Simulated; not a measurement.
Computed results, one entry a study.

```
λ, α²F and ρ(T) of TmGa3 (Pm-3m)
1.0
     4.16194    0.00000    0.00000
     0.00000    4.16194    0.00000
     0.00000    0.00000    4.16194
Tm Ga
1 3
Direct
  0.00000 0.00000 0.00000
  0.00000 0.50000 0.50000
  0.50000 0.00000 0.50000
  0.50000 0.50000 0.00000
# method: DFT PBEsol, scalar-relativistic, plane waves, PAW, the trivalent lanthanide norm-conserving with 4f in the core
# program: unnamed code
# settings of one run: cutoff 680.285 eV, 6×6×6 k-mesh, Methfessel-Paxton occupations, smearing width 0.2 eV, 12×12×12 scattering mesh, 2×2×2 q-mesh
# cost: 6 runs, 14 min in all on 4 threads of Arm Neoverse V1, shared host (the runs of this entry)
# notes: The files freeze the 4f shell of Tm into the core, so its moment is left out. The program’s warnings: mixed PAW set and pseudo functional mismatch. The imaginary mode of the coarsest meshes is gone at the same wavevector on the finer ones. In the run quoted no mode is imaginary at the wavevectors of the 2×2×2 mesh; another run of the session found or stopped at an imaginary mode. Only scattering by harmonic phonons counts; impurities, grain boundaries and thermal expansion are left out.
# run: PBEsol, q 2×2×2, k 6×6×6, scattering 12×12×12
# coupling constant λ: 0.539
# log mean phonon energy ħω_log: 12.9 meV
# states at the Fermi level: 0.798 states/eV/spin/cell
# resistivity at 300 K: 12.5 μΩ cm
# Drude plasma energy: 7.08 eV
# resistivity times mean free path: 9.75 × 10⁻¹⁶ Ω m²
# Hall coefficient at 300 K: -22 × 10⁻¹¹ m³/C
# change between its two finest scattering meshes: λ 9 %, resistivity at 300 K 5 %
# time of that run: 5.1 min
```

[Logs are printed without paths, hosts, clocks, repeated set-up lines and the standing remarks that a program may print on its own settings, such as how far it seeks lower states.]

[Hosts, paths, dates, database ids (printed as entryN), source tags and the programs' standing remarks are cut or masked in the printed files.]
